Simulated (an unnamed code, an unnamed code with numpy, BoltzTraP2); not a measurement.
```json
{"subject": "AlN: polar coupling, polarons and model mobilities", "lattice_ang": [[3.113, 0.0, 0.0], [-1.5565, 2.6959, 0.0], [0.0, 0.0, 4.981]], "atoms": [["Al", 0.3333, 0.6667, 0.9991], ["Al", 0.6667, 0.3333, 0.4991], ["N", 0.3333, 0.6667, 0.3809], ["N", 0.6667, 0.3333, 0.8809]], "method": "DFT LDA, scalar-relativistic, plane waves, PAW", "program": "unnamed code and the unnamed code with numpy post-processing", "settings_of_one_run": "cutoff 420 eV, 9×9×6 k-mesh, Gaussian occupations, smearing width 0.02 eV", "cost": "3 runs, 22 s in all on 4 threads of Intel Xeon Platinum 8488C (Sapphire Rapids), shared host (the runs of this entry)", "notes": "The database entry behind the starting cell differs from later determinations by our own check (inner coordinate u about 0.002 short). The program’s warnings: stress SCF threshold loose and structure snapped to symmetry. The continuum model cannot tell whether a carrier traps itself on a few atoms, as holes do in many halides and oxides. These are closed-form models on parabolic, isotropic bands, good for trends. They leave out intervalley, optical deformation and piezoelectric scattering, so where polar coupling is weak the mobilities can be several times too high, for holes up to ten times. Semilocal functionals usually give gaps that are too small, and light masses that are too light along with them. The cell is held at the given size, where this functional leaves a pressure of -4.7 GPa; gaps, masses and elastic constants belong to that cell.", "results": {"electron_polaron": "α = 0.662, binding 73.6 meV, Hellwarth mobility (polar modes) 477 cm²/Vs at 300 K", "hole_polaron": "α = 1.26, binding 142 meV, Hellwarth mobility (polar modes) 114 cm²/Vs at 300 K", "electron_hydrogenic_level": "54.3 meV, effective-mass donor or acceptor, conductivity mass and static constant", "electron_bohr_radius": "15.1 Å", "hole_hydrogenic_level": "104 meV, effective-mass donor or acceptor, conductivity mass and static constant", "hole_bohr_radius": "7.89 Å", "froehlich_estimate_of_the_gap_shift": "-211.6 meV, zero-point, weak-coupling estimate", "wannier_exciton_binding": "135, 35.7 meV, with eps_inf and with eps_static"}}
```

[Launcher and loader lines and one remark on files are left out of these logs.]

[Logs are printed without paths, hosts, clocks, repeated set-up lines and the standing remarks that a program may print on its own settings, such as how far it seeks lower states.]

[Hosts, paths, dates, database ids (printed as entryN), source tags and the programs' standing remarks are cut or masked in the printed files.]
